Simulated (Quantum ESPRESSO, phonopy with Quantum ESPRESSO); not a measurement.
# LiH (Fm-3m): from Born charge to LO-TO splitting

How high does the longitudinal optical mode of LiH (Fm-3m) lie, given the transverse one, the Born charge and ε∞?

Main program and level: Quantum ESPRESSO 7.5; DFT PBE, scalar-relativistic, plane waves, GBRV ultrasoft pseudopotentials.

The database entry behind the starting cell differs from later determinations by our own check (the deuteride, about 0.2 % short), so it need not match the best structure at ambient conditions.

### 1. The relaxed structure

It takes space group Fm-3m (No. 225, cubic). The conventional cell has a = 4.007 Å, b = 4.007 Å, c = 4.007 Å, α = 90.00°, β = 90.00°, γ = 90.00°. Nearest to Li lie 6 H at 2.00 Å. Nearest to H lie 6 Li at 2.00 Å. Farther neighbours are not listed.

This is the cell after its relaxation at this level of theory, not the database cell from which that began.

### 2. What the response run gave

A linear-response run on the relaxed cell, with the response to an electric field; only its zone-centre results are used. Cutoff 45 Ry, k mesh 8×8×8.

What it wrote:

```text
[banners, grids, parts of the stress and lines that vanish by symmetry left out]
Program PHONON v.7.5
     Reading xml data from directory:

[...]
Exchange-correlation= PBE
                           (   1   4   3   4   0   0   0)
[...]
(   3 q-points):
[...]
kinetic-energy cut-off    =      45.0000  Ry
     charge density cut-off    =     270.0000  Ry
     convergence threshold     =      1.0E-18
[...]
Exchange-correlation= PBE
                           (   1   4   3   4   0   0   0)
[...]
q = (   0.0000000   0.0000000   0.0000000 )
     49 Sym.Ops. (with q -> -q+G )
     G cutoff =  392.1819  (   8099 G-vectors)     FFT grid: ( 30, 30, 30)
     G cutoff =  261.4546  (   4477 G-vectors)  smooth grid: ( 24, 24, 24)
     number of k points=    29
[...]
Mode symmetry, O_h (m-3m)  point group:
[...]
Dielectric constant
[...]
End of electric fields calculation
          Dielectric constant in cartesian axis
          (       4.455986505       0.000000000      -0.000000000 )
          (      -0.000000000       4.455986505       0.000000000 )
          (      -0.000000000       0.000000000       4.455986505 )
          Effective charges (d Force / dE) in cartesian axis without acoustic sum rule applied (asr)
           atom    1  Li    Mean Z*:        1.01950
      Ex  (        1.01950        0.00000        0.00000 )
      Ey  (        0.00000        1.01950        0.00000 )
      Ez  (       -0.00000       -0.00000        1.01950 )
           atom    2  H     Mean Z*:       -1.02737
      Ex  (       -1.02737       -0.00000       -0.00000 )
      Ey  (       -0.00000       -1.02737        0.00000 )
      Ez  (       -0.00000       -0.00000       -1.02737 )
          Effective charges Sum: Mean:       -0.00787
[...]
Effective charges (d Force / dE) in cartesian axis with asr applied:
           atom    1  Li    Mean Z*:        1.02343
[...]
atom    2  H     Mean Z*:       -1.02343
[...]
Representation #   1 modes #   1   2   3
[...]
End of self-consistent calculation
     Convergence has been achieved
     Representation #   2 modes #   4   5   6
[...]
End of self-consistent calculation
     Convergence has been achieved
[...]
Dielectric constant in cartesian axis
          (       4.455986505       0.000000000      -0.000000000 )
          (      -0.000000000       4.455986505       0.000000000 )
          (      -0.000000000       0.000000000       4.455986505 )
          Effective charges (d Force / dE) in cartesian axis without acoustic sum rule applied (asr)
[...]
q = (    0.000000000   0.000000000   0.000000000 )
[...]
freq (    1) =       0.223207 [THz] =       7.445374 [cm-1]
     freq (    2) =       0.223207 [THz] =       7.445374 [cm-1]
     freq (    3) =       0.223207 [THz] =       7.445374 [cm-1]
     freq (    4) =      17.506787 [THz] =     583.963545 [cm-1]
     freq (    5) =      17.506787 [THz] =     583.963545 [cm-1]
     freq (    6) =      17.506787 [THz] =     583.963545 [cm-1]
[...]
Mode symmetry, O_h (m-3m)  point group:
     freq (   1-   3) =          7.4  [cm-1]   --> T_1u G_15  G_4- I
     freq (   4-   6) =        584.0  [cm-1]   --> T_1u G_15  G_4- I
[...]
Mode symmetry, D_3d (-3m)  point group:
[...]
Representation #   1 mode #   1
[...]
End of self-consistent calculation
     Convergence has been achieved
     Representation #   2 modes #   2   3
[...]
End of self-consistent calculation
     Convergence has been achieved
     Representation #   3 mode #   4
[...]
Convergence has been achieved
     Representation #   4 modes #   5   6
[...]
Convergence has been achieved
[...]
q = (    0.500000000  -0.500000000   0.500000000 )
[...]
freq (    1) =       8.152496 [THz] =     271.938007 [cm-1]
     freq (    2) =       8.152496 [THz] =     271.938007 [cm-1]
     freq (    3) =      15.608261 [THz] =     520.635532 [cm-1]
     freq (    4) =      23.077023 [THz] =     769.766633 [cm-1]
     freq (    5) =      23.077023 [THz] =     769.766633 [cm-1]
     freq (    6) =      31.915402 [THz] =    1064.583205 [cm-1]
[...]
Mode symmetry, D_3d (-3m)  point group:
     freq (   1-   2) =        271.9  [cm-1]   --> E_u  L_3'
     freq (   3-   3) =        520.6  [cm-1]   --> A_2u L_2'
     freq (   4-   5) =        769.8  [cm-1]   --> E_g  L_3
     freq (   6-   6) =       1064.6  [cm-1]   --> A_1g L_1
[...]
Mode symmetry, D_4h(4/mmm) point group:
[...]
Representation #   1 mode #   1
[...]
Convergence has been achieved
     Representation #   2 mode #   2
[...]
Convergence has been achieved
     Representation #   3 modes #   3   4
[...]
End of self-consistent calculation
     Convergence has been achieved
     Representation #   4 modes #   5   6
[...]
End of self-consistent calculation
     Convergence has been achieved
[...]
q = (    0.000000000  -1.000000000   0.000000000 )
[...]
freq (    1) =       9.402063 [THz] =     313.619056 [cm-1]
     freq (    2) =       9.402063 [THz] =     313.619056 [cm-1]
     freq (    3) =      12.400250 [THz] =     413.627830 [cm-1]
     freq (    4) =      24.553996 [THz] =     819.033140 [cm-1]
     freq (    5) =      24.553996 [THz] =     819.033140 [cm-1]
     freq (    6) =      30.929706 [THz] =    1031.703934 [cm-1]
[...]
Mode symmetry, D_4h(4/mmm) point group:
     freq (   1-   2) =        313.6  [cm-1]   --> E_u  X_5' M_5'
     freq (   3-   3) =        413.6  [cm-1]   --> A_2u X_4' M_4'
     freq (   4-   5) =        819.0  [cm-1]   --> E_u  X_5' M_5'
     freq (   6-   6) =       1031.7  [cm-1]   --> A_2u X_4' M_4'

   JOB DONE.
```

```
                       quantity   value
             cell volume Ω (Å³)  16.087
                 mass of Li (u)   6.940
                  mass of H (u)   1.008
     Born charge of Li, raw (e)   1.020
      Born charge of H, raw (e)  -1.027
                             ε∞   4.456
ω(TO) after the sum rule (cm⁻¹)   583.8
```

### 3. The calculation

The charges must sum to zero over the cell; taking off their mean, -0.004 e, leaves Z* = 1.023 e on Li. In the polar mode Li moves against H, so the reduced mass is μ = 6.94 × 1.01 / 7.95 = 0.880 u.

A longitudinal wave builds up a field that adds to the restoring force: ω(LO)² = ω(TO)² + 4π Z*² / (μ Ω ε∞), in Hartree atomic units. With μ = 1604 electron masses and Ω = 108.56 bohr³ the second term is 1.6959e-05 Ha², or 816919 cm⁻² (1 Ha = 219474.6 cm⁻¹).

So ω(LO) = √(340869 + 816919) = 1076.0 cm⁻¹, and by the Lyddane-Sachs-Teller relation ε₀ = ε∞ (ω(LO)/ω(TO))² = 15.14.

### 4. Check against the program

The analysis program adds the same non-analytic term to the full matrix, here for q along (1 0 0).

What it wrote:

```text
[banner, memory and clock lines left out]
Program DYNMAT v.7.5

     Reading Dynamical Matrix from file x.dyn1
     ...Force constants read
     ...epsilon and Z* read

     Polarizability (A^3 units)
     multiply by 0.464685 for Clausius-Mossotti correction
         4.424161   -0.000000   -0.000000
         0.000000    4.424161    0.000000
        -0.000000    0.000000    4.424161

     IR activities are in (D/A)^2/amu units

# mode   [cm-1]    [THz]      IR
    1     -0.00   -0.0000    0.0000
    2      0.00    0.0000    0.0000
    3      0.00    0.0000    0.0000
    4    583.84   17.5030   27.4553
    5    583.84   17.5030   27.4553
    6   1075.99   32.2574   27.4553
```

ε₀ comes from the program's run without a direction of q.

```
    quantity  by hand  program
ω(LO) (cm⁻¹)   1076.0   1076.0
          ε₀    15.14    15.13
```

### 5. Outcome

```json
{
 "TO mode": "583.8 cm⁻¹",
 "LO mode": "1076 cm⁻¹",
 "static dielectric constant": "15.13"
}
```

What this shows: The LO mode of LiH (Fm-3m) lies at 1076 cm⁻¹, 492 cm⁻¹ above the TO mode; the formula meets the program within 0.1 cm⁻¹, as it must for a cubic crystal with one polar mode. ω(LO)² − ω(TO)² goes with Z*²/ε∞: an error of 5 % in ε∞ would move the LO mode by 18.2 cm⁻¹, and semilocal functionals tend to overestimate ε∞. These are harmonic values at zero temperature, at the volume of this functional, for the structure held cubic; stability elsewhere in the zone is no part of this calculation.

Wall times in the study that this comes from, which may hold more runs than are used here (PBE, LiH, 2 atoms, k-mesh 8×8×8, cutoff 45 Ry), on shared hosts:

| program | run | q-mesh | hardware | runs | wall time |
| --- | --- | --- | --- | --- | --- |
| Quantum ESPRESSO's pw.x | SCF | – | 2 MPI ranks of Intel Xeon Platinum 8375C at 2.90GHz (Ice Lake) | 1 | 1.8 s |
| Quantum ESPRESSO's ph.x | phonons by linear response | 2×2×2 | 2 MPI ranks of Intel Xeon Platinum 8375C at 2.90GHz (Ice Lake) | 1 | 21 s |
| Quantum ESPRESSO's dynmat.x | zone-centre modes, IR and Raman | – | 1 thread of Intel Xeon Platinum 8375C at 2.90GHz (Ice Lake) | 2 | 0.58 to 0.59 s each |

Each time is that of one step. Some steps read the files of earlier runs, which need not all be listed here.

[Host names and launcher messages were left out of these logs when they were recorded.]

[Logs are printed without paths, hosts, clocks, repeated set-up lines and the standing remarks that a program may print on its own settings, such as how far it seeks lower states.]

[Hosts, paths, dates, database ids (printed as entryN), source tags and the programs' standing remarks are cut or masked in the printed files.]
